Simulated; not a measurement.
# Cl_N in GaN (F-43m): charge-transition levels and formation energies

Wanted: the transition levels of a substitutional impurity in GaN (F-43m), from a cell of 54 host atoms with 1 N taken out and 1 Cl put in.

Program: an electronic-structure code. Level of theory: place-levels on r2SCAN runs: charge-transition levels and formation energies with image-charge correction and potential alignment at the atomic sites; PAW set soft_1. Results are calculated unless marked as measured.

**1. The starting structure**

The cell holds 54 atoms: 27 Ga, 26 N and 1 Cl. Cell: a = 9.542 Å, b = 9.542 Å, c = 9.542 Å, α = 60.0°, β = 60.0°, γ = 60.0°. It derives from GaN (space group F-43m). Nearest the centre at fractional (0.417, 0.417, 0.417): Cl28 at 0.00 Å, Ga45 at 1.95 Å, Ga33 at 1.95 Å, Ga29 at 1.95 Å, Ga27 at 1.95 Å, N46 at 3.18 Å, N34 at 3.18 Å, N44 at 3.18 Å.

Coordinates:

```xyz
54
Lattice="0.0000 6.7473 6.7473 6.7473 0.0000 6.7473 6.7473 6.7473 0.0000" Properties=species:S:1:pos:R:3 pbc="T T T"
Ga    0.0000    0.0000    0.0000
N     1.1245    1.1245    1.1245
Ga    2.2491    2.2491    0.0000
N     3.3736    3.3736    1.1245
Ga    4.4982    4.4982    0.0000
N     5.6227    5.6227    1.1245
Ga    2.2491    0.0000    2.2491
N     3.3736    1.1245    3.3736
Ga    4.4982    2.2491    2.2491
N     5.6227    3.3736    3.3736
Ga    6.7473    4.4982    2.2491
N     7.8718    5.6227    3.3736
Ga    4.4982    0.0000    4.4982
N     5.6227    1.1245    5.6227
Ga    6.7473    2.2491    4.4982
N     7.8718    3.3736    5.6227
Ga    8.9964    4.4982    4.4982
N    10.1209    5.6227    5.6227
Ga    0.0000    2.2491    2.2491
N     1.1245    3.3736    3.3736
Ga    2.2491    4.4982    2.2491
N     3.3736    5.6227    3.3736
Ga    4.4982    6.7473    2.2491
N     5.6227    7.8718    3.3736
Ga    2.2491    2.2491    4.4982
N     3.3736    3.3736    5.6227
Ga    4.4982    4.4982    4.4982
Cl    5.6227    5.6227    5.6227
Ga    6.7473    6.7473    4.4982
N     7.8718    7.8718    5.6227
Ga    4.4982    2.2491    6.7473
N     5.6227    3.3736    7.8718
Ga    6.7473    4.4982    6.7473
N     7.8718    5.6227    7.8718
Ga    8.9964    6.7473    6.7473
N    10.1209    7.8718    7.8718
Ga    0.0000    4.4982    4.4982
N     1.1245    5.6227    5.6227
Ga    2.2491    6.7473    4.4982
N     3.3736    7.8718    5.6227
Ga    4.4982    8.9964    4.4982
N     5.6227   10.1209    5.6227
Ga    2.2491    4.4982    6.7473
N     3.3736    5.6227    7.8718
Ga    4.4982    6.7473    6.7473
N     5.6227    7.8718    7.8718
Ga    6.7473    8.9964    6.7473
N     7.8718   10.1209    7.8718
Ga    4.4982    4.4982    8.9964
N     5.6227    5.6227   10.1209
Ga    6.7473    6.7473    8.9964
N     7.8718    7.8718   10.1209
Ga    8.9964    8.9964    8.9964
N    10.1209   10.1209   10.1209
```

Screening for the image-charge correction: ε∞ = 6.00, ε0 = 10.56, computed on the host (DFPT, PBEsol, on the r2SCAN cell), and a cell off the functional's own equilibrium shifts the ionic part.

The cell's shortest repeat is 9.5 Å.

**2. Charge states**

Levels follow from differences of total energies between charge states, each relaxed by itself.

Random displacements of about 0.05 Å break the site symmetry at the start, so that the relaxation can reach a distorted minimum if there is one. Forces are taken on a 2×2×2 shifted mesh. The cell holds 1 electron more than the neutral one, with a uniform background that keeps it neutral on the whole. The electron count is odd, so at least one spin is unpaired; this run locks the moment at 1 μB.

The sampling was tested on the host first: at the k-points planned (1x1x1 shifted 0.25 0.25 0.25) its energy lies 0.067 eV an atom from the dense-mesh value, so the final energies take a denser sampling.

One of the inputs; charge, spin and start change from state to state.

qm1_M1.relax/input.yaml

```yaml
crystal:
  lattice:
    - [0.0, 6.74729083, 6.74729083]
    - [6.74729083, 0.0, 6.74729083]
    - [6.74729083, 6.74729083, 0.0]
  atoms:
    - { symbol: Ga, position: [0.0, 0.0, 0.0] }
    - { symbol: "N", position: [0.08333333, 0.08333333, 0.08333333] }
    - { symbol: Ga, position: [0.0, 0.0, 0.33333333] }
    - { symbol: "N", position: [0.08333333, 0.08333333, 0.41666667] }
    - { symbol: Ga, position: [0.0, 0.0, 0.66666667] }
    - { symbol: "N", position: [0.08333333, 0.08333333, 0.75] }
    - { symbol: Ga, position: [0.0, 0.33333333, 0.0] }
    - { symbol: "N", position: [0.08333333, 0.41666667, 0.08333333] }
    - { symbol: Ga, position: [0.0, 0.33333333, 0.33333333] }
    - { symbol: "N", position: [0.08333333, 0.41666667, 0.41666667] }
    - { symbol: Ga, position: [0.0, 0.33333333, 0.66666667] }
    - { symbol: "N", position: [0.08333333, 0.41666667, 0.75] }
    - { symbol: Ga, position: [0.0, 0.66666667, 0.0] }
    - { symbol: "N", position: [0.08333333, 0.75, 0.08333333] }
    - { symbol: Ga, position: [0.0, 0.66666667, 0.33333333] }
    - { symbol: "N", position: [0.08333333, 0.75, 0.41666667] }
    - { symbol: Ga, position: [0.0, 0.66666667, 0.66666667] }
    - { symbol: "N", position: [0.08333333, 0.75, 0.75] }
    - { symbol: Ga, position: [0.33333333, 0.0, 0.0] }
    - { symbol: "N", position: [0.41666667, 0.08333333, 0.08333333] }
    - { symbol: Ga, position: [0.33333333, 0.0, 0.33333333] }
    - { symbol: "N", position: [0.41666667, 0.08333333, 0.41666667] }
    - { symbol: Ga, position: [0.33333333, 0.0, 0.66666667] }
    - { symbol: "N", position: [0.41666667, 0.08333333, 0.75] }
    - { symbol: Ga, position: [0.33333333, 0.33333333, 0.0] }
    - { symbol: "N", position: [0.41666667, 0.41666667, 0.08333333] }
    - { symbol: Ga, position: [0.33333333, 0.33333333, 0.33333333] }
    - { symbol: Cl, position: [0.41666667, 0.41666667, 0.41666667] }
    - { symbol: Ga, position: [0.33333333, 0.33333333, 0.66666667] }
    - { symbol: "N", position: [0.41666667, 0.41666667, 0.75] }
    - { symbol: Ga, position: [0.33333333, 0.66666667, 0.0] }
    - { symbol: "N", position: [0.41666667, 0.75, 0.08333333] }
    - { symbol: Ga, position: [0.33333333, 0.66666667, 0.33333333] }
    - { symbol: "N", position: [0.41666667, 0.75, 0.41666667] }
    - { symbol: Ga, position: [0.33333333, 0.66666667, 0.66666667] }
    - { symbol: "N", position: [0.41666667, 0.75, 0.75] }
    - { symbol: Ga, position: [0.66666667, 0.0, 0.0] }
    - { symbol: "N", position: [0.75, 0.08333333, 0.08333333] }
    - { symbol: Ga, position: [0.66666667, 0.0, 0.33333333] }
    - { symbol: "N", position: [0.75, 0.08333333, 0.41666667] }
    - { symbol: Ga, position: [0.66666667, 0.0, 0.66666667] }
    - { symbol: "N", position: [0.75, 0.08333333, 0.75] }
    - { symbol: Ga, position: [0.66666667, 0.33333333, 0.0] }
    - { symbol: "N", position: [0.75, 0.41666667, 0.08333333] }
    - { symbol: Ga, position: [0.66666667, 0.33333333, 0.33333333] }
    - { symbol: "N", position: [0.75, 0.41666667, 0.41666667] }
    - { symbol: Ga, position: [0.66666667, 0.33333333, 0.66666667] }
    - { symbol: "N", position: [0.75, 0.41666667, 0.75] }
    - { symbol: Ga, position: [0.66666667, 0.66666667, 0.0] }
    - { symbol: "N", position: [0.75, 0.75, 0.08333333] }
    - { symbol: Ga, position: [0.66666667, 0.66666667, 0.33333333] }
    - { symbol: "N", position: [0.75, 0.75, 0.41666667] }
    - { symbol: Ga, position: [0.66666667, 0.66666667, 0.66666667] }
    - { symbol: "N", position: [0.75, 0.75, 0.75] }
  host:
    repeats: [3, 3, 3]
    atoms:
      - { symbol: Ga, position: [0.0, 0.0, 0.0] }
      - { symbol: "N", position: [0.25, 0.25, 0.25] }
total_charge: -1
basis:
  ecutwfc: 500
  xc_grid: 2
hamiltonian:
  xc: r2scan
  pseudopotentials: { kind: paw, paw: { folder: soft_1 } }
kpoints:
  mp_grid: { grid: [2, 2, 2], shift: [0.5, 0.5, 0.5] }
magnetization:
  spin_polarized: true
  initial_magnetization: 1
  spin_locking: { lock_magnetization: hard }
scf:
  occupations: { method: fixed }
  max_iter: 100
output:
  forces: true
  charged_corrections:
    epsilon: 6.0
    static_epsilon: 10.56
    defect_position: [0.416667, 0.416667, 0.416667]
relax:
  f_tol: 0.02
  max_steps: 80
  random_displacement: { amplitude: 0.05, seed: 5431 }
checkpoint:
  write: "../qm1_M1.relax.run"
  compress: false
  write_wavefunctions: true
  write_every: 100000
```

The run is started by

```console
$ dft run input.yaml --threads 4 --pin off --max-ram 15073MiB --backend cpu --events-out ev --progress --plain --runs-dir out
```

The run of this state that the levels use, under r2SCAN:

qm1_M1.point/input.yaml

```yaml
crystal:
  checkpoint: "../qm1_M1.relax.run"
  host: checkpoint
total_charge: -1
basis:
  ecutwfc: 500
  xc_grid: 2
hamiltonian:
  xc: r2scan
  pseudopotentials: { kind: paw, paw: { folder: soft_1 } }
kpoints:
  mp_grid: { grid: [2, 2, 2], shift: [0.5, 0.5, 0.5] }
magnetization:
  spin_polarized: true
  initial_magnetization: 1
  spin_locking: { lock_magnetization: hard }
scf:
  occupations: { method: fixed }
  max_iter: 100
output:
  forces: true
  eigenvalues: true
  charged_corrections:
    epsilon: 6.0
    static_epsilon: 10.56
    defect_position: [0.416667, 0.416667, 0.416667]
  eigenstates: { localisation: true }
  populations: true
  efg: {}
checkpoint:
  read: "../qm1_M1.relax.run"
  write: "../qm1_M1.point.run"
  compress: false
  write_wavefunctions: false
  write_every: 100000
```

Relaxations under r2SCAN at a 2×2×2 shifted mesh; times on 4 threads of Intel Xeon Platinum 8259CL at 2.50GHz (Skylake/Cascade Lake), shared host:

| charge | moment (μB) | occupations | outcome | steps | largest displacement against the far atoms (Å) | time |
| --- | --- | --- | --- | --- | --- | --- |
| −1 | 1 | fixed | converged | 13 | 0.72 | 35 min |
| 0 | 0 | fixed | converged | 15 | 0.70 | 15 min |
| +1 | 1 | fixed | converged | 5 | 0.40 | 15 min |
| +2 | 0 | fixed | converged | 6 | 0.38 | 6.5 min |
| 0 | 2 | fixed | converged | 9 | 0.60 | 24 min |

Single points under r2SCAN at a 2×2×2 shifted mesh; times on 4 threads of Intel Xeon Platinum 8259CL at 2.50GHz (Skylake/Cascade Lake), shared host:

| charge | moment (μB) | occupations | outcome | time |
| --- | --- | --- | --- | --- |
| −1 | 1 | fixed | converged | 2.3 min |
| 0 | 0 | fixed | converged | 61 s |
| +1 | 1 | fixed | converged | 2.2 min |
| +2 | 0 | fixed | converged | 55 s |
| 0 | 2 | fixed | converged | 2.3 min |

Distances (Å) from Cl28 to the nearest atoms after relaxation with r2SCAN:

| charge | moment (μB) | 1. | 2. | 3. | 4. | 5. | 6. |
| --- | --- | --- | --- | --- | --- | --- | --- |
| −1 | 1 | Ga 2.32 | Ga 2.33 | Ga 2.50 | Ga 2.62 | N 3.15 | N 3.15 |
| 0 | 0 | Ga 2.33 | Ga 2.33 | Ga 2.33 | Ga 2.58 | N 3.14 | N 3.14 |
| 0 | 2 | Ga 2.35 | Ga 2.35 | Ga 2.35 | Ga 2.49 | N 3.16 | N 3.16 |
| +1 | 1 | Ga 2.35 | Ga 2.35 | Ga 2.35 | Ga 2.35 | N 3.20 | N 3.20 |
| +2 | 0 | Ga 2.32 | Ga 2.32 | Ga 2.32 | Ga 2.32 | N 3.20 | N 3.20 |

**3. place-levels, r2SCAN**

A charged cell interacts with its images and the background, and its potential has another zero than the host's. place-levels removes the first by a point-charge model, screened by the static dielectric constant since the ions have relaxed around the charge, and the second by comparing potentials at atoms far from the defect.

The host is a run of the defect-free crystal in the same cutoffs, grids and k-points, so that basis and sampling errors cancel in part in the differences. The host is run in a cell of 2 atoms on a matching mesh. Its band edges are searched through the zone by a band path, so the gap is smaller than, or equal to, that on the mesh. Chemical potentials are energies per atom of N (N2 molecule) and Cl (Cl2 molecule), run with the same functional and cutoff.

levels.point.yaml

```yaml
host:
  run: host.point.run
states: [qm1_M1.point.run, q0.point.run, qp1_M1.point.run, qp2.point.run, q0_M2.point.run]
geometry_from:
  qm1_M1.point.run: qm1_M1.relax.run
  q0.point.run: q0.relax.run
  qp1_M1.point.run: qp1_M1.relax.run
  qp2.point.run: qp2.relax.run
  q0_M2.point.run: q0_M2.relax.run
  host.point.run: host.relax.run
chemical_potentials:
  "N":
    energy: -384.814403
    dataset: "<sha256 of the dataset>"
  Cl:
    energy: -1083.515636
    dataset: "<sha256 of the dataset>"
epsilon: 6.0
static_epsilon: 10.56
vertical:
  - { from: qm1_M1.point.run, to: qm1_M1.point_neutral.run }
  - { from: qp1_M1.point.run, to: qp1_M1.point_neutral.run }
  - { from: qp2.point.run, to: qp2.point_neutral.run }
```

The run is started by

```console
$ dft place-levels levels.point.yaml -- --threads 4 --pin off --max-ram 15073MiB
```

Numbers of over 12 decimals in the logs are rounded to 6 here.

What it wrote:

```text
[... repeated set-up lines and file paths are left out, and long positions are rounded to six places ...]
(+2/+1) 2.252 eV above the valence edge (+2.821 eV without the band-filling correction), in the conduction band
(+1/0) 3.026 eV above the valence edge (+2.919 eV without the band-filling correction), in the conduction band; not on the lower envelope
(0/-1) 2.702 eV above the valence edge (+3.624 eV without the band-filling correction), in the conduction band; not on the lower envelope
(+1/-1) 2.864 eV above the valence edge (+3.271 eV without the band-filling correction), in the conduction band: charges between them are lowest nowhere
formation energy of charge +2: -0.366 eV with the Fermi level at the valence edge
formation energy of charge +1: +1.886 eV with the Fermi level at the valence edge
formation energy of charge 0: +4.912 eV with the Fermi level at the valence edge
formation energy of charge -1: +7.615 eV with the Fermi level at the valence edge
vertical -1 to 0: no energy, since no alignment is typed
  the change from vertical[0].from (qm1_M1.point.run) to vertical[0].to (qm1_M1.point_neutral.run): by its potential at epsilon 6 it stands at 0.265 0.211 0.266, with an rms radius of about 2.5 Å (1.3 1.8 1.3 Å across the planes of the cell's vectors); [...]
vertical +1 to 0: no energy, since no alignment is typed
  the change from vertical[1].from (qp1_M1.point.run) to vertical[1].to (qp1_M1.point_neutral.run): by its potential at epsilon 6 it stands at 0.239 0.239 0.238, with an rms radius of about 4.6 Å (2.6 2.7 2.6 Å across the planes of the cell's vectors); [...]
vertical +2 to 0: no energy, since no alignment is typed
  the change from vertical[2].from (qp2.point.run) to vertical[2].to (qp2.point_neutral.run): by its potential at epsilon 6 it stands at 0.244 0.244 0.244, with an rms radius of about 4.6 Å (2.7 2.7 2.7 Å across the planes of the cell's vectors); [...]
  edges by r2scan, gap 2.168 eV; the host is sampled to repeats of 19.08 Å
  the defect's cells are sampled to repeats of 19.08 Å, like sampling
  charge +2: -113480.1246 eV with its correction of +1.234 eV, at epsilon 10.56, aligned at sites: +0.1539 eV, mean over 19 atomic sites at or beyond 4.77 Å from the defect at [0.4167, 0.4167, 0.4167], with +0.000000 for the charge's moments and without [...]
  charge +1: -113467.8543 eV with its correction of +0.461 eV, at epsilon 10.56, aligned at sites: +0.2289 eV, mean over 19 atomic sites at or beyond 4.77 Å from the defect at [0.4167, 0.4167, 0.4167], with +0.000000 for the charge's moments and without [...]
  charge 0: +0.000 eV for its dipole among its images, +0.000 omitted
  charge -1: -113442.4125 eV with its correction of -0.147 eV, at epsilon 10.56, aligned at sites: +0.3782 eV, mean over 19 atomic sites at or beyond 4.77 Å from the defect at [0.4167, 0.4167, 0.4167], with +0.000000 for the charge's moments and without [...]
  charge 0: states[4] (q0_M2.point.run) stands 0.410 eV higher, with a moment of 2.00 μB against 0.00
  of states[3] (qp2.point.run): it parts from the run at its places by a charge that spreads by about 2.7 Å along one vector (1.3 Å or more is wide), by its potential at epsilon 6, taken for that of held ions (one typed too small widens it), where the cell [...]
  of states[2] (qp1_M1.point.run): it parts from the run at its places by a charge that spreads by about 2.7 Å along one vector (1.3 Å or more is wide), by its potential at epsilon 6, taken for that of held ions (one typed too small widens it), where the cell [...]
  of states[1] (q0.point.run): a band-filling correction moves a carrier to the host's band edge, which changes its energy by -0.461 eV
  of states[0] (qm1_M1.point.run): it parts from the run at its places by a charge that spreads by about 1.8 Å along one vector (1.3 Å or more is wide), by its potential at epsilon 6, taken for that of held ions (one typed too small widens it), where the cell [...]
  of states[4] (q0_M2.point.run): its alignment with the host at atomic sites is doubtful: the mean over the far sites moves by -0.0994 eV from their farther parts to their nearer, more than 0.05 eV. [...]
  of vertical[0].from (qm1_M1.point.run): stability_check_not_made; [...]
  of vertical[1].from (qp1_M1.point.run): stability_check_not_made; [...]
  of vertical[2].from (qp2.point.run): it parts from the run at its places by a charge that spreads by about 2.7 Å along one vector (1.3 Å or more is wide), by its potential at epsilon 6, taken for that of held ions (one typed too small widens it), where the [...]
```

The job ended after 0.96 s (4 threads of Intel Xeon Platinum 8259CL at 2.50GHz (Skylake/Cascade Lake), shared host).

Under r2SCAN the gap is 2.17 eV, (+2/+1) 2.25 (outside the gap) (with band filling), (+1/0) 3.03 (outside the gap) (with band filling), (0/−1) 2.70 (outside the gap) (with band filling) eV.

(Part 1 of 2 ends here.)

[Logs are printed without paths, hosts, clocks, repeated set-up lines and the standing remarks that a program may print on its own settings, such as how far it seeks lower states.]

[Hosts, paths, dates, database ids (printed as entryN), source tags and the programs' standing remarks are cut or masked in the printed files.]

[Where a table of states has a column of steps, it counts the stored structures, which are thinned; the runs took as many ionic steps or more.]

[A defect's name tells the site on which it was built; relaxed atoms can leave that site.]

[For some hosts the program warned that the k-mesh of the response run may be too coarse for force constants and the static dielectric constant; such warnings are not shown here.]
